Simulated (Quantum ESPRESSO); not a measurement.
# Li2O (Fm-3m): how pressure shifts the optical phonon

By how much does an optical zone-centre mode of Li2O (Fm-3m) shift under hydrostatic pressure?

Method: DFT LDA, scalar-relativistic, plane waves, PseudoDojo norm-conserving pseudopotentials, in Quantum ESPRESSO 7.5.

## (1) Set-up

It takes space group Fm-3m (No. 225, cubic). The conventional cell has a = 4.491 Å, b = 4.491 Å, c = 4.491 Å, α = 90.00°, β = 90.00°, γ = 90.00°. Nearest to Li lie 4 O at 1.94 Å. O has 8 Li at 1.94 Å nearest. Farther neighbours and most contacts between anions are not listed.

This is the cell after its relaxation at this level of theory, not the database cell from which that began.

## (2) Runs at several volumes

The relaxed cell is scaled uniformly; in this structure symmetry fixes all atoms, so nothing has to be relaxed anew. Each volume gets a ground state and a response at Γ. The mode followed is the highest one without the macroscopic field, of symmetry T2g; longitudinal polar modes lie higher. Cutoff 92 Ry, k mesh 8×8×8.

From the response at V/V₀ = 0.94:

The log of the run:

```text
[banners, grids, parts of the stress and lines that vanish by symmetry left out]
Program PHONON v.7.5
     Reading xml data from directory:

[...]
Exchange-correlation= PW
                           (   1   4   0   0   0   0   0)
[...]
kinetic-energy cut-off    =      92.0000  Ry
     charge density cut-off    =     368.0000  Ry
     convergence threshold     =      1.0E-18
[...]
Exchange-correlation= PW
                           (   1   4   0   0   0   0   0)
[...]
q = (   0.0000000   0.0000000   0.0000000 )
     49 Sym.Ops. (with q -> -q+G )
     G cutoff =  644.2767  (  17153 G-vectors)     FFT grid: ( 36, 36, 36)
     number of k points=    29
[...]
Mode symmetry, O_h (m-3m)  point group:
[...]
Dielectric constant
[...]
End of electric fields calculation
          Dielectric constant in cartesian axis
          (       2.888469632       0.000000000       0.000000000 )
          (       0.000000000       2.888469632      -0.000000000 )
          (       0.000000000      -0.000000000       2.888469632 )
          Effective charges (d Force / dE) in cartesian axis without acoustic sum rule applied (asr)
           atom    1  Li    Mean Z*:        0.87869
      Ex  (        0.87869       -0.00000        0.00000 )
      Ey  (       -0.00000        0.87869       -0.00000 )
      Ez  (        0.00000       -0.00000        0.87869 )
           atom    2  Li    Mean Z*:        0.87869
      Ex  (        0.87869       -0.00000       -0.00000 )
      Ey  (       -0.00000        0.87869       -0.00000 )
      Ez  (        0.00000       -0.00000        0.87869 )
           atom    3  O     Mean Z*:       -1.75699
      Ex  (       -1.75699        0.00000       -0.00000 )
      Ey  (        0.00000       -1.75699        0.00000 )
      Ez  (       -0.00000        0.00000       -1.75699 )
          Effective charges Sum: Mean:        0.00039
[...]
Effective charges (d Force / dE) in cartesian axis with asr applied:
           atom    1  Li    Mean Z*:        0.87856
[...]
atom    2  Li    Mean Z*:        0.87856
[...]
atom    3  O     Mean Z*:       -1.75712
[...]
Representation #   1 modes #   1   2   3
[...]
End of self-consistent calculation
     Convergence has been achieved
     Representation #   2 modes #   4   5   6
[...]
End of self-consistent calculation
     Convergence has been achieved
     Representation #   3 modes #   7   8   9
[...]
End of self-consistent calculation
     Convergence has been achieved
[...]
Dielectric constant in cartesian axis
          (       2.888469632       0.000000000       0.000000000 )
          (       0.000000000       2.888469632      -0.000000000 )
          (       0.000000000      -0.000000000       2.888469632 )
          Effective charges (d Force / dE) in cartesian axis without acoustic sum rule applied (asr)
           atom    1  Li    Mean Z*:        0.87869
      Ex  (        0.87869       -0.00000        0.00000 )
      Ey  (       -0.00000        0.87869       -0.00000 )
      Ez  (        0.00000       -0.00000        0.87869 )
           atom    2  Li    Mean Z*:        0.87869
      Ex  (        0.87869       -0.00000       -0.00000 )
      Ey  (       -0.00000        0.87869       -0.00000 )
      Ez  (        0.00000       -0.00000        0.87869 )
           atom    3  O     Mean Z*:       -1.75699
      Ex  (       -1.75699        0.00000       -0.00000 )
      Ey  (        0.00000       -1.75699        0.00000 )
      Ez  (       -0.00000        0.00000       -1.75699 )
          Effective charges Sum: Mean:        0.00039
[...]
Effective charges (d Force / dE) in cartesian axis with asr applied:
           atom    1  Li    Mean Z*:        0.87856
[...]
atom    2  Li    Mean Z*:        0.87856
[...]
atom    3  O     Mean Z*:       -1.75712
[...]
q = (    0.000000000   0.000000000   0.000000000 )
[...]
freq (    1) =       0.044032 [THz] =       1.468736 [cm-1]
     freq (    2) =       0.044032 [THz] =       1.468736 [cm-1]
     freq (    3) =       0.044032 [THz] =       1.468736 [cm-1]
     freq (    4) =      16.095109 [THz] =     536.875048 [cm-1]
     freq (    5) =      16.095109 [THz] =     536.875048 [cm-1]
     freq (    6) =      16.095109 [THz] =     536.875048 [cm-1]
     freq (    7) =      18.088970 [THz] =     603.383085 [cm-1]
     freq (    8) =      18.088970 [THz] =     603.383085 [cm-1]
     freq (    9) =      18.088970 [THz] =     603.383085 [cm-1]
[...]
Mode symmetry, O_h (m-3m)  point group:
     freq (   1-   3) =          1.5  [cm-1]   --> T_1u G_15  G_4- I
     freq (   4-   6) =        536.9  [cm-1]   --> T_1u G_15  G_4- I
     freq (   7-   9) =        603.4  [cm-1]   --> T_2g G_25' G_5+ R

   JOB DONE.
```

One volume, V/V₀ = 1.03, is held back as a test.

| V/V₀ | volume (Å³/atom) | pressure (GPa) | ω (cm⁻¹) |
| --- | --- | --- | --- |
| 0.94 | 7.096 | 6.59 | 603.38 |
| 0.97 | 7.322 | 3.05 | 582.46 |
| 1 | 7.549 | 0.00 | 562.82 |
| 1.03 | 7.775 | -2.63 | held back |
| 1.06 | 8.002 | -4.90 | 526.99 |

## (3) The fit

The mode Grüneisen parameter is γ = −d ln ω / d ln V.

| ln(V/V₀) | ln ω |
| --- | --- |
| -0.0619 | 6.4025 |
| -0.0305 | 6.3673 |
| 0.0000 | 6.3330 |
| 0.0583 | 6.2672 |

A straight line through these points has the slope -1.127, so γ = 1.13; at V/V₀ = 1.03 it predicts ω = exp(6.3329 − 0.0333) = 544.34 cm⁻¹.

A parabola of pressure against ln V through V/V₀ = 0.97, 1 and 1.03 gives the bulk modulus B = −dP/d ln V = 94 GPa at V₀. With ω₀ from the fitted line the pressure coefficient follows as dω/dP = γ ω₀ / B = 1.13 × 562.8 / 94 = 6.71 cm⁻¹/GPa.

## (4) The run that was held back

The log of the run:

```text
[banners, grids, parts of the stress and lines that vanish by symmetry left out]
[banner, memory and clock lines left out]
Program PHONON v.7.5

[...]
Exchange-correlation= PW
                           (   1   4   0   0   0   0   0)
[...]
kinetic-energy cut-off    =      92.0000  Ry
     charge density cut-off    =     368.0000  Ry
     convergence threshold     =      1.0E-18
[...]
Exchange-correlation= PW
                           (   1   4   0   0   0   0   0)
[...]
q = (   0.0000000   0.0000000   0.0000000 )
     49 Sym.Ops. (with q -> -q+G )
     G cutoff =  684.7710  (  18883 G-vectors)     FFT grid: ( 40, 40, 40)
     number of k points=    29
[...]
Mode symmetry, O_h (m-3m)  point group:
[...]
Dielectric constant
[...]
End of electric fields calculation
          Dielectric constant in cartesian axis
          (       2.902347379      -0.000000000       0.000000000 )
          (      -0.000000000       2.902347379       0.000000000 )
          (       0.000000000       0.000000000       2.902347379 )
          Effective charges (d Force / dE) in cartesian axis without acoustic sum rule applied (asr)
           atom    1  Li    Mean Z*:        0.89390
      Ex  (        0.89390        0.00000        0.00000 )
      Ey  (        0.00000        0.89390       -0.00000 )
      Ez  (        0.00000       -0.00000        0.89390 )
           atom    2  Li    Mean Z*:        0.89390
      Ex  (        0.89390        0.00000        0.00000 )
      Ey  (        0.00000        0.89390       -0.00000 )
      Ez  (        0.00000       -0.00000        0.89390 )
[...]
(       0.000000000       0.000000000       2.902347379 )
          Effective charges (d Force / dE) in cartesian axis without acoustic sum rule applied (asr)
           atom    1  Li    Mean Z*:        0.89390
      Ex  (        0.89390        0.00000        0.00000 )
      Ey  (        0.00000        0.89390       -0.00000 )
      Ez  (        0.00000       -0.00000        0.89390 )
           atom    2  Li    Mean Z*:        0.89390
      Ex  (        0.89390        0.00000        0.00000 )
      Ey  (        0.00000        0.89390       -0.00000 )
      Ez  (        0.00000       -0.00000        0.89390 )
           atom    3  O     Mean Z*:       -1.78737
      Ex  (       -1.78737        0.00000        0.00000 )
      Ey  (       -0.00000       -1.78737       -0.00000 )
      Ez  (        0.00000       -0.00000       -1.78737 )
          Effective charges Sum: Mean:        0.00043
[...]
Effective charges (d Force / dE) in cartesian axis with asr applied:
           atom    1  Li    Mean Z*:        0.89376
[...]
atom    2  Li    Mean Z*:        0.89376
[...]
atom    3  O     Mean Z*:       -1.78752
[...]
q = (    0.000000000   0.000000000   0.000000000 )
[...]
freq (    1) =       0.065652 [THz] =       2.189911 [cm-1]
     freq (    2) =       0.065652 [THz] =       2.189911 [cm-1]
     freq (    3) =       0.065652 [THz] =       2.189911 [cm-1]
     freq (    4) =      13.646307 [THz] =     455.191812 [cm-1]
     freq (    5) =      13.646307 [THz] =     455.191812 [cm-1]
     freq (    6) =      13.646307 [THz] =     455.191812 [cm-1]
     freq (    7) =      16.319592 [THz] =     544.362995 [cm-1]
     freq (    8) =      16.319592 [THz] =     544.362995 [cm-1]
     freq (    9) =      16.319592 [THz] =     544.362995 [cm-1]
[...]
Mode symmetry, O_h (m-3m)  point group:
     freq (   1-   3) =          2.2  [cm-1]   --> T_1u G_15  G_4- I
     freq (   4-   6) =        455.2  [cm-1]   --> T_1u G_15  G_4- I
     freq (   7-   9) =        544.4  [cm-1]   --> T_2g G_25' G_5+ R
```

It gives 544.36 cm⁻¹ against the predicted 544.34 cm⁻¹, a miss of 0.02 cm⁻¹.

## (5) Outcome

| Quantity | Value |
| --- | --- |
| mode Grüneisen parameter | 1.127 |
| bulk modulus | 94.5 GPa |
| pressure coefficient | 6.71 cm⁻¹/GPa |

In words: The highest optical mode of Li2O (Fm-3m) without the LO-TO term stiffens by 6.71 cm⁻¹ a GPa near the relaxed volume, with γ = 1.13. The power law meets all 5 runs within 0.01 %. Such a coefficient turns a measured shift of this mode into a hydrostatic stress; uniaxial or biaxial stress splits the mode and needs deformation potentials. These are harmonic values at zero temperature for the structure held cubic, which a run at Γ can't show to be stable; the bulk modulus rests on three points.

Wall times in the study that this comes from, which may hold more runs than are used here (LDA, Li2O, 3 atoms, k-mesh 8×8×8, cutoff 92 Ry), all on 4 MPI ranks of Intel Xeon 6975P-C (Granite Rapids), shared host:

| program | run | runs | wall time |
| --- | --- | --- | --- |
| Quantum ESPRESSO's pw.x | SCF | 5 | 2.6 to 3.2 s each |
| Quantum ESPRESSO's ph.x | phonons by linear response | 5 | 23 to 34 s each |

Each time is that of one step. Some steps read the files of earlier runs, which need not all be listed here.

[Host names and launcher messages were left out of these logs when they were recorded.]

[Logs are printed without paths, hosts, clocks, repeated set-up lines and the standing remarks that a program may print on its own settings, such as how far it seeks lower states.]

[Hosts, paths, dates, database ids (printed as entryN), source tags and the programs' standing remarks are cut or masked in the printed files.]
